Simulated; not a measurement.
# SnO2 (P4_2/mnm): the host for defect calculations

Aim: the runs on the perfect crystal SnO2 (P4_2/mnm) that a defect calculation needs first.

Method: plane-wave PAW DFT, r2SCAN; single point of the host's primitive cell on a dense mesh; PAW set soft_1, in the first sound run; inputs show where later runs differ.

Report form: the programs' logs are mostly left out.

### Step 1. The starting structure

Symmetry: P4_2/mnm, No. 136, tetragonal system. The conventional cell has a = 4.758 Å, b = 4.758 Å, c = 3.201 Å, α = 90.00°, β = 90.00°, γ = 90.00°. Sn has 6 O at 2.06 to 2.07 Å nearest. Nearest to O lie 3 Sn at 2.06 to 2.07 Å. Farther neighbours and most contacts between anions are not listed.

### Step 2. Primitive cell on a dense mesh

A dense mesh gives the host's converged energy, against which the supercell's sampling is tested.

Contents of dense/input.yaml:

```yaml
crystal:
  lattice:
    - [4.7577515366, 0.0, 0.0]
    - [0.0, 4.7577515366, 0.0]
    - [0.0, 0.0, 3.2006814648]
  atoms:
    - { symbol: Sn, position: [0.5, 0.5, 0.5] }
    - { symbol: Sn, position: [0.0, 0.0, 0.0] }
    - { symbol: O, position: [0.1940572332, 0.8059427668, 0.5] }
    - { symbol: O, position: [0.8059427668, 0.1940572332, 0.5] }
    - { symbol: O, position: [0.3059427668, 0.3059427668, 0.0] }
    - { symbol: O, position: [0.6940572332, 0.6940572332, 0.0] }
basis:
  ecutwfc: 500
  xc_grid: 2
hamiltonian:
  xc: r2scan
  pseudopotentials: { kind: paw, paw: { folder: soft_1 } }
kpoints:
  mp_grid: { grid: [6, 6, 9] }
scf:
  occupations: { method: fermi_dirac, width: 0.01 }
  max_iter: 80
```

Started as:

```bash
$ dft run input.yaml --threads 4 --pin off --max-ram 7536MiB --backend cpu --events-out ev --progress --plain --runs-dir out
```

The job ended after 4 s (4 threads of Arm Neoverse V1, shared host; peak memory 0.41 GiB).

### Step 3. Self-consistent run

This step: plane-wave PAW DFT, r2SCAN; single point of the defect-free supercell, a test of its k-points; PAW set soft_1.

System of this step: SnO2 (P4_2/mnm). It takes space group P4_2/mnm (No. 136, tetragonal). Conventional cell: a = 4.758 Å, b = 4.758 Å, c = 3.201 Å, α = 90.00°, β = 90.00°, γ = 90.00°. Sn has 6 O at 2.06 to 2.07 Å nearest. Nearest to O lie 3 Sn at 2.06 to 2.07 Å. Farther neighbours and most contacts between anions are not listed.

Contents of pristine.sampling/input.yaml:

```yaml
crystal:
  lattice:
    - [4.7577515366, 4.7577515366, 0.0]
    - [-4.7577515366, 4.7577515366, 0.0]
    - [0.0, 0.0, 6.4013629297]
  atoms:
    - { symbol: Sn, position: [0.0, 0.5, 0.25] }
    - { symbol: Sn, position: [0.5, 0.0, 0.25] }
    - { symbol: Sn, position: [0.0, 0.0, 0.0] }
    - { symbol: Sn, position: [0.5, 0.5, 0.0] }
    - { symbol: O, position: [0.0, 0.8059427668, 0.25] }
    - { symbol: O, position: [0.5, 0.3059427668, 0.25] }
    - { symbol: O, position: [0.0, 0.1940572332, 0.25] }
    - { symbol: O, position: [0.5, 0.6940572332, 0.25] }
    - { symbol: O, position: [0.3059427668, 0.0, 0.0] }
    - { symbol: O, position: [0.8059427668, 0.5, 0.0] }
    - { symbol: O, position: [0.1940572332, 0.5, 0.0] }
    - { symbol: O, position: [0.6940572332, 0.0, 0.0] }
    - { symbol: Sn, position: [0.0, 0.5, 0.75] }
    - { symbol: Sn, position: [0.5, 0.0, 0.75] }
    - { symbol: Sn, position: [0.0, 0.0, 0.5] }
    - { symbol: Sn, position: [0.5, 0.5, 0.5] }
    - { symbol: O, position: [0.0, 0.8059427668, 0.75] }
    - { symbol: O, position: [0.5, 0.3059427668, 0.75] }
    - { symbol: O, position: [0.0, 0.1940572332, 0.75] }
    - { symbol: O, position: [0.5, 0.6940572332, 0.75] }
    - { symbol: O, position: [0.3059427668, 0.0, 0.5] }
    - { symbol: O, position: [0.8059427668, 0.5, 0.5] }
    - { symbol: O, position: [0.1940572332, 0.5, 0.5] }
    - { symbol: O, position: [0.6940572332, 0.0, 0.5] }
basis:
  ecutwfc: 500
  xc_grid: 2
hamiltonian:
  xc: r2scan
  pseudopotentials: { kind: paw, paw: { folder: soft_1 } }
kpoints:
  mp_grid: { grid: [1, 1, 1], shift: [0.25, 0.25, 0.25] }
scf:
  occupations: { method: fermi_dirac, width: 0.01 }
  max_iter: 80
```

Elapsed: 1.9 s, on 4 threads; peak memory 0.58 GiB; 6.9 s of CPU time.

Numbers from this step:

```yaml
energy_over_dense_mesh: -0.001295 eV/atom
```

### Step 4. Defect free supercell relaxed from its symmetric sites

This cell, the one that will hold the defects, is built from the relaxed host. Its coarser k-points can move the atoms a little, so it is relaxed from the symmetric sites, as the reference for the test of stability.

This step: plane-wave PAW DFT, r2SCAN; relaxation of the defect-free supercell from its symmetric sites; PAW set soft_1.

pristine.symmetric/input.yaml, as its differences from pristine.sampling/input.yaml of step 3:

```diff
@@ -41 +41,12 @@
   max_iter: 80
+output:
+  forces: true
+relax:
+  f_tol: 0.01
+  max_steps: 60
+  escape_saddle: false
+checkpoint:
+  write: "../pristine.symmetric.run"
+  compress: false
+  write_wavefunctions: false
+  write_every: 100000
```

The job ended after 5.3 s (4 threads; peak memory 0.6 GiB).

Relaxation path:

```tsv
step	energy less that of the first step (eV)	largest force component (eV/Å)
1	0.0000	0.0113
2	-0.0008	0.0079
3	-0.0020	0.0011
```

Forces are held to the 16 operations that the run works with; a distortion that breaks them can't arise in this run.

The atoms that moved most (Å):

```tsv
atom	dx	dy	dz	length
O20	-0.012	-0.012	-0.001	0.017
O8	-0.012	-0.012	-0.001	0.017
O11	0.012	-0.012	-0.001	0.017
O12	0.012	-0.012	-0.001	0.017
O10	-0.012	0.012	0.001	0.017
O22	-0.012	0.012	0.001	0.017
O24	0.012	-0.012	-0.001	0.017
O23	0.012	-0.012	-0.001	0.017
```

The relaxed structure:

```xyz
24
Lattice="4.7578 4.7578 0.0000 -4.7578 4.7578 0.0000 0.0000 0.0000 6.4014" Properties=species:S:1:pos:R:3 pbc="T T T"
Sn   -2.3789    2.3789    1.6003
Sn    2.3789    2.3789    1.6003
Sn    0.0000    0.0000    0.0000
Sn    0.0000    4.7578    0.0000
O    -3.8222    3.8468    1.6012
O     0.9356    3.8468    1.6012
O    -0.9356    0.9109    1.5995
O    -0.9356    5.6687    1.5995
O     1.4433    1.4679    0.0008
O     1.4433    6.2257    0.0008
O    -1.4433    3.2898   -0.0008
O     3.3145    3.2898   -0.0008
Sn   -2.3789    2.3789    4.8010
Sn    2.3789    2.3789    4.8010
Sn    0.0000    0.0000    3.2007
Sn    0.0000    4.7578    3.2007
O    -3.8222    3.8468    4.8018
O     0.9356    3.8468    4.8018
O    -0.9356    0.9109    4.8002
O    -0.9356    5.6687    4.8002
O     1.4433    1.4679    3.2015
O     1.4433    6.2257    3.2015
O    -1.4433    3.2898    3.1999
O     3.3145    3.2898    3.1999
```

### Step 5. Defect free supercell relaxed from displaced atoms

This step: plane-wave PAW DFT, r2SCAN; relaxation of the defect-free supercell from random displacements, a test of the host's stability; PAW set soft_1.

pristine.rattled/input.yaml, as its differences from pristine.symmetric/input.yaml of step 4:

```diff
@@ -45,6 +45,6 @@
   f_tol: 0.01
-  max_steps: 60
-  escape_saddle: false
+  max_steps: 120
+  random_displacement: { amplitude: 0.08, seed: 5416 }
 checkpoint:
-  write: "../pristine.symmetric.run"
+  write: "../pristine.rattled.run"
   compress: false
```

It took 19 s on 4 threads; peak memory 0.58 GiB; 73 s of CPU time.

The steps of the relaxation:

```tsv
step	energy less that of the first step (eV)	largest force component (eV/Å)
1	0.0000	2.8064
2	-1.1973	1.2387
3	-1.4544	0.0195
4	-1.4544	0.0197
5	-1.4560	0.0188
6	-1.4561	0.0074
7	-1.4561	0.0074
```

The atoms that moved most (Å, from the sites as typed, ahead of the random displacement, the mean shift of all atoms taken out):

```tsv
atom	dx	dy	dz	length
O10	-0.013	0.012	0.001	0.018
O18	0.013	0.012	0.001	0.018
O8	-0.012	-0.013	-0.001	0.018
O23	0.012	-0.012	-0.001	0.017
O5	0.012	0.012	0.001	0.017
O19	-0.012	-0.012	0.000	0.017
O12	0.012	-0.012	-0.001	0.017
O11	0.012	-0.012	-0.001	0.017
```

The relaxed structure:

```xyz
24
Lattice="4.7578 4.7578 0.0000 -4.7578 4.7578 0.0000 0.0000 0.0000 6.4014" Properties=species:S:1:pos:R:3 pbc="T T T"
Sn   -2.3832    2.3784    1.5993
Sn    2.3749    2.3780    1.5994
Sn   -0.0037   -0.0007   -0.0010
Sn   -0.0043    4.7573   -0.0011
O    -3.8268    3.8464    1.6007
O     0.9309    3.8452    1.5997
O    -0.9393    0.9112    1.5987
O    -0.9394    5.6677    1.5988
O     1.4400    1.4670   -0.0002
O     1.4389    6.2251   -0.0001
O    -1.4480    3.2896   -0.0015
O     3.3100    3.2898   -0.0016
Sn   -2.3832    2.3783    4.8001
Sn    2.3750    2.3784    4.8001
Sn   -0.0047   -0.0001    3.1997
Sn   -0.0038    4.7566    3.1996
O    -3.8272    3.8458    4.8009
O     0.9317    3.8462    4.8010
O    -0.9396    0.9107    4.7997
O    -0.9382    5.6691    4.7988
O     1.4400    1.4669    3.2006
O     1.4398    6.2245    3.2007
O    -1.4477    3.2892    3.1992
O     3.3098    3.2897    3.1989
```

The relaxation ends 61 meV an atom lower than the displaced start, with a largest force component of 0.0074 eV/Å.

### Step 6. What came out

* supercell relaxed in its symmetry less the displaced and relaxed one: 0.000 eV
* energy an atom at one point at (¼, ¼, ¼) less that on the dense mesh: -0.001 eV

What this shows: Step 4: First to last step the energy falls by 0.002 eV; the largest move, 0.017 Å, is that of O20 and 15 other atoms alike. Step 5: The energy fell by 1.456 eV from the randomly displaced start; against the sites as typed, O10 ends farthest off, by 0.02 Å, once the mean shift is taken out. The displaced cell ends within 0.01 eV of the symmetric one relaxed in its symmetry, so no lower structure shows in this supercell. All at zero temperature.

[Logs are printed without paths, hosts, clocks, repeated set-up lines and the standing remarks that a program may print on its own settings, such as how far it seeks lower states.]

[Hosts, paths, dates, database ids (printed as entryN), source tags and the programs' standing remarks are cut or masked in the printed files.]

[Runs of the host that timed out are not shown.]

[For some hosts the program warned that the k-mesh of the response run may be too coarse for force constants and the static dielectric constant; such warnings are not always shown.]

[The program warned that the k-mesh of a response run behind this text may be too coarse: force constants, and the static dielectric constant and all else formed from them, are not shown converged.]
